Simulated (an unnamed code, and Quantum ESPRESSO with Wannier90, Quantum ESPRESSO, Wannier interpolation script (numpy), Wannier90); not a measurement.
## Ni: Hall conductivities by two programs

Aim: run one cell of Ni through two programs and see how far the Hall conductivities agree.

Main program and level: unnamed code, and Quantum ESPRESSO with Wannier90; PBE, plane waves, spinors with spin–orbit coupling; Wannier interpolation.

**What experiment says.** Anomalous Hall conductivity: -646 S/cm (counted along the magnetisation); bulk nickel, as quoted in X. Wang, D. Vanderbilt, J. R. Yates and I. Souza, arXiv:0708.0858 (2007), Table II.

## Step 1: Starting point

Symmetry: Fm-3m, No. 225, cubic system. Conventional cell: a = 3.524 Å, b = 3.524 Å, c = 3.524 Å, α = 90.00°, β = 90.00°, γ = 90.00°. Nearest to Ni lie 12 Ni at 2.49 Å.

The cell is taken from the Crystallography Open Database. 

## Step 2: Self-consistent run, the unnamed code

Anomalous and spin Hall currents need spin–orbit coupling here, so the states are spinors from the start. The run fixes the density and the energy scale for the windows of the Wannier step. With the coupling on, the direction of the moments lowers the symmetry and decides which components may be finite. A path through the zone is solved too, as a test for the model.

Starting order: parallel moments, majority spin along (0.00, 0.00, 1.00).

File input.yaml:

```yaml
crystal:
  lattice:
    - [0.0, 1.761935, 1.761935]
    - [1.761935, 0.0, 1.761935]
    - [1.761935, 1.761935, 0.0]
  atoms:
    - { symbol: Ni, position: [0.0, 0.0, 0.0], spin: 1.0, spin_axis: [0.0, 0.0, 1.0] }
kpoints:
  mp_grid: { grid: [10, 10, 10] }
  band_path:
    path:
      - [0.0, 0.0, 0.0]
      - [0.5, 0.0, 0.5]
      - [0.625, 0.25, 0.625]
      - [0.375, 0.375, 0.75]
      - [0.0, 0.0, 0.0]
      - [0.5, 0.5, 0.5]
    npoints: 15
scf:
  occupations: { method: fermi_dirac, width: 0.05 }
  n_extra_bands: 10
  max_iter: 120
hamiltonian:
  xc: pbe
  pseudopotentials: { kind: nc_fr }
magnetization:
  noncollinear: true
  spin_orbit: true
basis:
  ecutwfc: 1070.0
output:
  write_bands: true
  eigenvalues: true
checkpoint:
  write: ck
```

Command:

```console
dft run input.yaml --threads 2 --pin off --max-ram 6144MiB --backend cpu --events-out ev --progress --plain --runs-dir out
```

Numbers of over 12 decimals in the logs are rounded to 6 here.

What it wrote:

```text
Warning: basis.ecutwfc = 1070 eV is below the records' recommended 1333.357926 eV, and the density's cutoff is lower with it unless basis.ecutrho_ratio is high enough to keep the records' density cutoff: compare with a run at a higher cutoff
scf.n_extra_bands = 10 over 18 filled bands (N_el = 18.0): the run solves 28 bands
Engine: dft, aarch64-unknown-linux-gnu
Pseudopotentials: kind: nc_fr
[...]
k-point 0: bands = [... 14 lower, 16.8228, 16.8600, 17.1504, 17.1661, 17.8614, 17.8661, 41.8138, 41.9906, ... 6 higher]
  k-point 1: bands = [... 14 lower, 16.8575, 16.9335, 17.1196, 17.1459, 17.8243, 17.8399, 40.1952, 40.1966, ... 6 higher]
  k-point 2: bands = [... 14 lower, 16.9442, 17.0571, 17.1065, 17.1618, 17.8401, 17.8911, 35.2391, 35.3599, ... 6 higher]
  k-point 101: bands = [... 14 lower, 17.9289, 18.6072, 18.8655, 18.9770, 20.7722, 20.8333, 27.5688, 27.8548, ... 6 higher]
[key lines of the parts left out:]
SCF converged after 13 iterations
Magnetization: |M| = 0.7236 μB,  M = (-0.0000, -0.0000, +0.7236) μB
Free energy (F): -4565.089492 eV
Fermi energy:    18.504599 eV
```

The job ended after 23 s (2 threads of Arm Neoverse V2, shared host; peak memory 0.39 GiB).

This step gave:

| Item | Value |
| --- | --- |
| Fermi energy | 18.50 eV |
| magnetization | 0.7236 μB |

The run ends ferromagnetic, in the typed pattern.

The cutoff lies under the one recommended for these potentials, to save time; total energies need not be converged at it.

## Step 3: Wannier functions

Hall sums need up to millions of k-points, far too many to solve directly. Wannier functions carry the Hamiltonian from a coarse mesh to any point. States in the frozen window are kept exactly on the mesh, and the wide outer window gives the s and p orbitals states to project on.

Trial orbitals: Ni 4s, Ni 4p and Ni 3d (18 spinor functions). The windows are counted from the Fermi energy of the run before: outer to 48.0 eV above it, frozen to 3.0 eV.

input.yaml, the sections that differ from step 2:

```yaml
kpoints:
  mp_grid: { grid: [10, 10, 10] }
checkpoint:
  read: ck
  post_process_only: true
output:
  wannier:
    kmesh: [7, 7, 7]
    projections:
      - { species: Ni, l: s, shell: 4 }
      - { species: Ni, l: p, shell: 4 }
      - { species: Ni, l: d, shell: 3 }
    seedname: w
    disentanglement:
      window: [9.21, 66.5]
      frozen_window: [9.21, 21.5]
      conv_tol: 1.0e-07
      mix: 1.0
    minimise: true
    conv_tol: 1.0e-05
    max_iter: 1500
    write_tb: true
    ahc: { kmesh: [21, 21, 21], sigma_tolerance_s_per_cm: 10.0 }
# crystal, scf, hamiltonian, magnetization, basis: as in step 2
```

What it wrote:

```text
[...]
Ni: the file doesn't list 4p, so it is added from the neutral free atom
[...]
Crystal: 1 atoms, lattice volume = 10.940 Å³
Basis set: ecut = 1070 eV, 893 PW (Γ)
Bands: 28, of which v1, the nominal top of the filled ones, is band 18 counted from 1 (17 counted from 0)
Symmetry: 8 space group operations + 8 with time reversal
[...]
k-points: 102 of 1000 (time reversal used)
[...]
WARN: <dir> 2524 periodic images of 2524 elements of H(R) lie 4.88e-4 to 1.95e-3 Å beyond their element's nearest image, near the 9.77e-4 Å window within which an element is shared among its images; whether they share it moves the interpolated H(k) by 2.0e-2 eV (Frobenius norm, root mean square over the Brillouin zone); at the model's own mesh points H(k) does not change
[key lines of the parts left out:]
Magnetization: |M| = 0.7236 μB,  M = (+0.0000, -0.0000, +0.7236) μB
Free energy (F): -4565.089492 eV
Fermi energy:    18.504599 eV
```

It took 2.7 min on 2 threads; peak memory 1 GiB.

Read from the output:

```yaml
gauge_invariant_spread: 9.517 Å²
total_spread: 12.21 Å²
line_searches_of_the_spread: 48
subspace_iterations: 41
mean_miss_of_frozen_states_between_mesh_points: 0.007136 eV
```

The run warns that some states missed the solver's threshold; the test on the path below shows whether that reached the model.

## Step 4: Sums over the zone

Now the model is summed over the zone. Several meshes show the convergence; the finer ones use the symmetry of the state to skip equivalent points.

A script picks the subspace from the projections, lowers the spread by a short descent, and takes spin and orbital operators from the orthonormalised projections. Pairs of states closer than 0.02 eV are damped in the spin and orbital sums (the key broadening serves the optics alone). Meshes are rounded to multiples of the Wannier mesh, and the results are averaged over the point group, which imposes its zeros and equalities. The tops of the windows are set anew from the energies on the Wannier mesh. The key l_leaves_out drops the listed p shells from the orbital operator. Vectors are given as (σ_yz, σ_zx, σ_xy). The axis is that of the majority spin, which the programs print as a positive magnetization (up less down electrons); the magnetic moment of electrons points against their spin, so papers that count along it give the other sign.

File berry.in:

```
seed = w
model = projections
fermi_energy = 18.50460
temperature = 100
threads = 2
electrons = 10
moments = 0.000 0.000 0.737
meshes = 35 35 35  70 70 70  105 105 105
reduce_mesh = true
outer_window = 9.21 59.97
frozen_window = 9.21 21.50
subspace_iterations = 15
spread_steps = 150
start = atomic
l_leaves_out = 2  # p shells of the metals
broadening = 0.1
plane = -0.5 -0.5 -0.0  1 0 0  0 1 0
plane_points = 61
node_window = 0.2
node_mesh = 14
tight_binding_limit = true
bands_file = bands.tsv
path = 0 0 0  0.5 0 0.5  0.625 0.25 0.625  0.375 0.375 0.75  0 0 0  0.5 0.5 0.5
check_window = 1.5
```

Command:

```console
python berry.py berry.in
```

What it wrote:

```text
Wannier interpolation of Berry-phase quantities

 bands 46, functions 18, k-points 343 (7 7 7), neighbours 8
 states in the outer window: 22 to 36; frozen: 10 to 12
 subspace: Omega_I = 10.5039 A^2 after 15 iterations; least singular value of the projections 8.38e-02; spread descent 16 steps; share on the trial orbitals 0.9931
 total spread 17.1155 A^2
   n      centre (A)                     spread (A^2)
   1    0.0000    0.0000    0.0000     1.3766
   2    0.0000    0.0000    0.0000     1.3878
   3    0.0000    0.0000    0.0000     1.7118
   4    0.0000    0.0000    0.0000     1.7267
   5    0.0000    0.0000    0.0000     1.7118
   6    0.0000    0.0000    0.0000     1.7267
[...]
sums are averaged over 16 operations of the point group (8 with time reversal)
 Fermi level of the model for 10 electrons at 100 K: 18.5226 eV (+18 meV from the typed one)

 bands on the path within 1.5 eV of the Fermi level: miss against the run's own, r.m.s. 12.5 meV, largest 102 meV (720 levels)
 model ready after 10 s

 anomalous Hall conductivity at the Fermi level (S/cm)
   mesh            T = 0: yz          zx          xy    |  T: yz          zx          xy       seconds   points summed
   35   35   35          0.0         0.0      2498.7  |         0.0         0.0      2405.7      10.2     42875
   70   70   70          0.0         0.0      2884.3  |         0.0         0.0      2796.9       8.4     34986
  105  105  105          0.0         0.0      2305.9  |         0.0         0.0      2347.5      23.5     98784
 mesh 35 35 35: spin Hall z:xy x:yz y:zx    1386.5    2206.4    2008.6; orbital    1341.8    1427.9    1275.7; Nernst   0.000   0.000   2.221
 mesh 70 70 70: spin Hall z:xy x:yz y:zx    1533.2    2109.9    1905.6; orbital    1379.5    1396.1    1064.3; Nernst   0.000   0.000   4.899
 mesh 105 105 105: spin Hall z:xy x:yz y:zx    1359.8    2208.0    1987.7; orbital    1343.6    1412.6    1205.0; Nernst   0.000   0.000   0.595
 without the off-diagonal position elements, mesh 70 70 70, at T:         0.0         0.0      2796.4
 largest part removed by the averaging on the shifted mesh 35 35 35 (noise of model and mesh): ahc 77, shc 49, ohc 108

 at the Fermi level, T = 100 K: states below 10.001, density of states 1.630 /eV a cell
 anomalous Nernst conductivity yz zx xy (A/(m K)):     0.000     0.000     0.595
 plasma energies xx yy zz (eV):    6.782    6.782    6.736
 spin moment of the model (muB):    0.000    0.000    0.675
 orbital moment about the atoms (muB):   0.0000   0.0000   0.0560
 spin Hall conductivity ((hbar/e) S/cm); rows current, columns field
   x         0.0        0.0        0.0
             0.0        0.0     2208.0
             0.0    -1987.7        0.0
   y         0.0        0.0    -2208.0
             0.0        0.0        0.0
          1987.7        0.0        0.0
   z         0.0     1359.8        0.0
         -1359.8        0.0        0.0
             0.0        0.0        0.0
 orbital (atom-centred) Hall conductivity ((hbar/e) S/cm); rows current, columns field
   x         0.0        0.0        0.0
             0.0        0.0     1412.6
             0.0    -1205.0        0.0
   y         0.0        0.0    -1412.6
             0.0        0.0        0.0
          1205.0        0.0        0.0
   z         0.0     1343.6        0.0
         -1343.6        0.0        0.0
             0.0        0.0        0.0
[...]
curvature map on 61 x 61 points: largest |Omega| x y z (A^2)     6645.8     6645.8     2243.0

 touching points of neighbouring bands within 0.2 eV: 34 found (7 s; the search isn't exhaustive)
    k (fractional)              lower band  E-EF (eV)  Chern number
   0.1043   0.1043  -0.2642       11      -0.021 line or unresolved
   0.4656   0.4666  -0.0678        8       0.026 line or unresolved
  -0.1043  -0.1043   0.2642       11      -0.021 line or unresolved
  -0.3556  -0.3556   0.0000       11      -0.068       -1
   0.3556   0.3556   0.0000       11      -0.068       +1
   0.3685   0.3685   0.2642       11      -0.021 line or unresolved
  -0.3685  -0.3685  -0.2642       11      -0.021 line or unresolved
  -0.1043  -0.3685   0.0000       11      -0.021 line or unresolved
  -0.3685  -0.1043   0.0000       11      -0.021 line or unresolved
   0.3774  -0.0098   0.3872       10       0.076       -1
  -0.0098   0.3774   0.3872       10       0.076       -1
   0.1043   0.3685   0.0000       11      -0.021 line or unresolved
   0.3685   0.1043   0.0000       11      -0.021 line or unresolved
   0.3759   0.3759   0.0000       10      -0.032       -1
   0.4655  -0.4667  -0.0013        8       0.026 line or unresolved
  -0.4667   0.4655  -0.0013        8       0.026 line or unresolved
  -0.3540  -0.0603  -0.4143        9      -0.186 line or unresolved
  -0.0603  -0.3540  -0.4143        9      -0.186 line or unresolved
   0.4513  -0.0487   0.5000        8       0.011       -1
  -0.0487   0.4513   0.5000        8       0.011       -1
   0.0487  -0.4513   0.5000        8       0.011       +1
  -0.4513   0.0487   0.5000        8       0.011       +1
   0.4696  -0.4630   0.0066        8       0.026 line or unresolved
  -0.4630   0.4696   0.0066        8       0.026 line or unresolved
  -0.3759  -0.3759   0.0000       10      -0.032       +1
  -0.0346  -0.3984  -0.3873        9      -0.111       -1
  -0.3984  -0.0346  -0.3873        9      -0.111       -1
  -0.0531   0.3611   0.3080        9      -0.144 line or unresolved
   0.3611  -0.0531   0.3080        9      -0.144 line or unresolved
  -0.4693  -0.4632   0.0674        8       0.026 line or unresolved
   0.3528   0.0614   0.4142        9      -0.193 line or unresolved
   0.0614   0.3528   0.4142        9      -0.193 line or unresolved
  -0.0063  -0.3830  -0.3894        8      -0.083 line or unresolved
  -0.3830  -0.0063  -0.3894        8      -0.083 line or unresolved

 done after 66 s
```

Elapsed: 66 s, on 2 threads; peak memory 0.49 GiB; 1.9 min of CPU time.

The model follows the run's bands within 1.5 eV of the Fermi energy to 12 meV r.m.s. and 102 meV at worst, inside the 50 and 400 meV that were set as limits.

On the meshes from coarse to fine the Hall conductivity along the spin axis at 100 K reads 2406, 2797 and 2347 S/cm. The last step changes it by about 19 %, so the sum is not converged.

On the meshes from coarse to fine the spin Hall component z:xy at 100 K reads 1386, 1533 and 1360 (hbar/e) S/cm. The last step changes it by about 13 %, so the sum is not converged.

T = 100 K, mesh [105, 105, 105]. Anomalous Hall conductivity, xy against shift of the Fermi energy, zero at the neutral filling:

| shift of the Fermi energy (eV) | anomalous Hall conductivity, xy (S/cm) |
| --- | --- |
| -1.50 | -1350 |
| -1.35 | -458 |
| -1.20 | -876 |
| -1.05 | -1492 |
| -0.95 | -2075 |
| -0.80 | -2764 |
| -0.65 | -1380 |
| -0.50 | -433 |
| -0.35 | -87.9 |
| -0.20 | 398 |
| -0.05 | 2441 |
| 0.00 | 2348 |
| 0.05 | 1916 |
| 0.20 | 1330 |
| 0.35 | 637 |
| 0.50 | 276 |
| 0.65 | 187 |
| 0.80 | 138 |
| 0.95 | 106 |
| 1.05 | 90.3 |
| 1.20 | 72.8 |
| 1.35 | 59.9 |
| 1.50 | 50.1 |

T = 100 K, mesh [105, 105, 105]. Spin Hall conductivity, z:xy against shift of the Fermi energy, zero at the neutral filling:

shift of the Fermi energy (eV), spin Hall conductivity, z:xy ((hbar/e) S/cm) and a bar from the least value:
```
    -1.50       -596 #
    -1.40       -677 
    -1.30       -353 #####
    -1.20       -221 #######
    -1.10       -169 #######
    -1.00        185 #############
    -0.90       1045 #########################
    -0.80       1321 #############################
    -0.65        338 ###############
    -0.55        242 ##############
    -0.45        258 ##############
    -0.35        303 ##############
    -0.25        413 ################
    -0.15        651 ####################
    -0.05       1307 #############################
     0.00       1360 ##############################
     0.05       1181 ###########################
     0.15       1020 #########################
     0.25        673 ####################
     0.35        441 ################
     0.45        269 ##############
     0.55        218 #############
     0.65        183 #############
     0.80        148 ############
     0.90        130 ############
     1.00        116 ############
     1.10        105 ############
     1.20         95 ###########
     1.30         86 ###########
     1.40         79 ###########
     1.50         73 ###########
```

## Step 5: SCF on spinors, Quantum ESPRESSO

The second program starts from the same cell and the same pattern of moments (typed as fractions of the valence charge, somewhat larger).

Starting order: parallel moments, majority spin along (0.00, 0.00, 1.00).

File scf.in:

```
&control
  calculation = 'scf', prefix = 'w', outdir = './tmp', pseudo_dir = './pseudo'
/
&system
  ibrav = 0, nat = 1, ntyp = 1
  ecutwfc = 66
  occupations = 'smearing', smearing = 'fd', degauss = 0.003675
  nbnd = 29
  noncolin = .true., lspinorb = .true.
  starting_magnetization(1) = 0.083, angle1(1) = 0.0000, angle2(1) = 0.0000
/
&electrons
  conv_thr = 1e-09, mixing_beta = 0.4, mixing_mode = 'plain', electron_maxstep = 100
/
CELL_PARAMETERS angstrom
 0.00000000 1.76193500 1.76193500
 1.76193500 0.00000000 1.76193500
 1.76193500 1.76193500 0.00000000
ATOMIC_SPECIES
 Ni 1.0 Ni.upf
ATOMIC_POSITIONS crystal
 Ni 0.00000000 0.00000000 0.00000000
K_POINTS automatic
 13 13 13 0 0 0
```

Command:

```console
OMP_NUM_THREADS=1 mpirun -n 2 pw.x -nk 2 -in scf.in > scf.out
```

What it wrote:

```text
[excerpt: banner, timings and solver notes left out]
Program PWSCF v.7.5 starts
     bravais-lattice index     =            0
     lattice parameter (alat)  =       4.7087  a.u.
     unit-cell volume          =      73.8238 (a.u.)^3
     number of atoms/cell      =            1
     number of atomic types    =            1
     number of electrons       =        18.00
     number of Kohn-Sham states=           29
[...]
Called by *egterg:
     Called by h_psi:
     General routines
     Parallel routines
=------------------------------------------------------------------------------=
   JOB DONE.
=------------------------------------------------------------------------------=
=------------------------------------------------------------------------------=
   JOB DONE.
=------------------------------------------------------------------------------=
[key lines of the parts left out:]
total magnetization       =     0.00     0.00     0.63 Bohr mag/cell
!    total energy              =    -335.40001397 Ry
the Fermi energy is    18.4624 ev
convergence has been achieved in  11 iterations
```

Numbers from this step:

```yaml
fermi_energy: 18.46 eV
magnetization: 0, 0, 0.63 μB
absolute_magnetization: 0.73 μB
```

The run ends ferromagnetic, in the typed pattern.

## Step 6: Non-self-consistent run

This interface needs every point of a uniform mesh, without symmetry, and many empty states for the outer window.

File nscf.in:

```
&control
  calculation = 'nscf', prefix = 'w', outdir = './tmp', pseudo_dir = './pseudo', verbosity = 'low'
/
&system
  ibrav = 0, nat = 1, ntyp = 1
  ecutwfc = 66
  occupations = 'smearing', smearing = 'fd', degauss = 0.003675
  nbnd = 46
  noncolin = .true., lspinorb = .true.
  starting_magnetization(1) = 0.083, angle1(1) = 0.0000, angle2(1) = 0.0000
  nosym = .true., noinv = .true.
/
&electrons
  conv_thr = 1e-09, mixing_beta = 0.4, mixing_mode = 'plain', electron_maxstep = 100, diago_full_acc = .true.
/
CELL_PARAMETERS angstrom
 0.00000000 1.76193500 1.76193500
 1.76193500 0.00000000 1.76193500
 1.76193500 1.76193500 0.00000000
ATOMIC_SPECIES
 Ni 1.0 Ni.upf
ATOMIC_POSITIONS crystal
 Ni 0.00000000 0.00000000 0.00000000
K_POINTS crystal
343
 0.0000000000 0.0000000000 0.0000000000 0.00291545
 0.0000000000 0.0000000000 0.1428571429 0.00291545
 0.0000000000 0.0000000000 0.2857142857 0.00291545
 ... (the rest of the uniform mesh)
```

Command:

```console
OMP_NUM_THREADS=1 mpirun -n 2 pw.x -nk 2 -in nscf.in > nscf.out
```

What it wrote:

```text
[excerpt: banner, timings and solver notes left out]
[banner, memory and clock lines left out]
     bravais-lattice index     =            0
     lattice parameter (alat)  =       4.7087  a.u.
     unit-cell volume          =      73.8238 (a.u.)^3
     number of atoms/cell      =            1
     number of atomic types    =            1
     number of electrons       =        18.00
     number of Kohn-Sham states=           46
     kinetic-energy cutoff     =      66.0000  Ry
     charge density cutoff     =     264.0000  Ry
[...]
new r_m :   0.4125 (alat units)  1.9424 (a.u.) for type    1
     The potential is recalculated from file :
     ./tmp/w.save/charge-density
     Starting wfcs are   20 randomized atomic wfcs +   26 random wfcs
     Band Structure Calculation
     End of band structure calculation
     Number of k-points >= 100: set verbosity='high' to print the bands.
     the Fermi energy is    18.4890 ev
     (compare with:    18.4624 eV, computed in scf)
     XML data file, pseudopotentials, collected wavefunctions
```

(Continued in part 2 of 2.)

[Logs and program files are shortened in this print: banners, set-up blocks, solver, clock and traceback lines can be left out without a mark of their own.]

[Logs are printed without paths, hosts, clocks, repeated set-up lines and the standing remarks that a program may print on its own settings, such as how far it seeks lower states.]

[Hosts, paths, dates, database ids (printed as entryN), source tags and the programs' standing remarks are cut or masked in the printed files.]

[Where a cell is said to come from a database of computed structures, the database is the Materials Project.]

[Lattice constants of own cells that a recipe calls measured were typed without a cited source.]
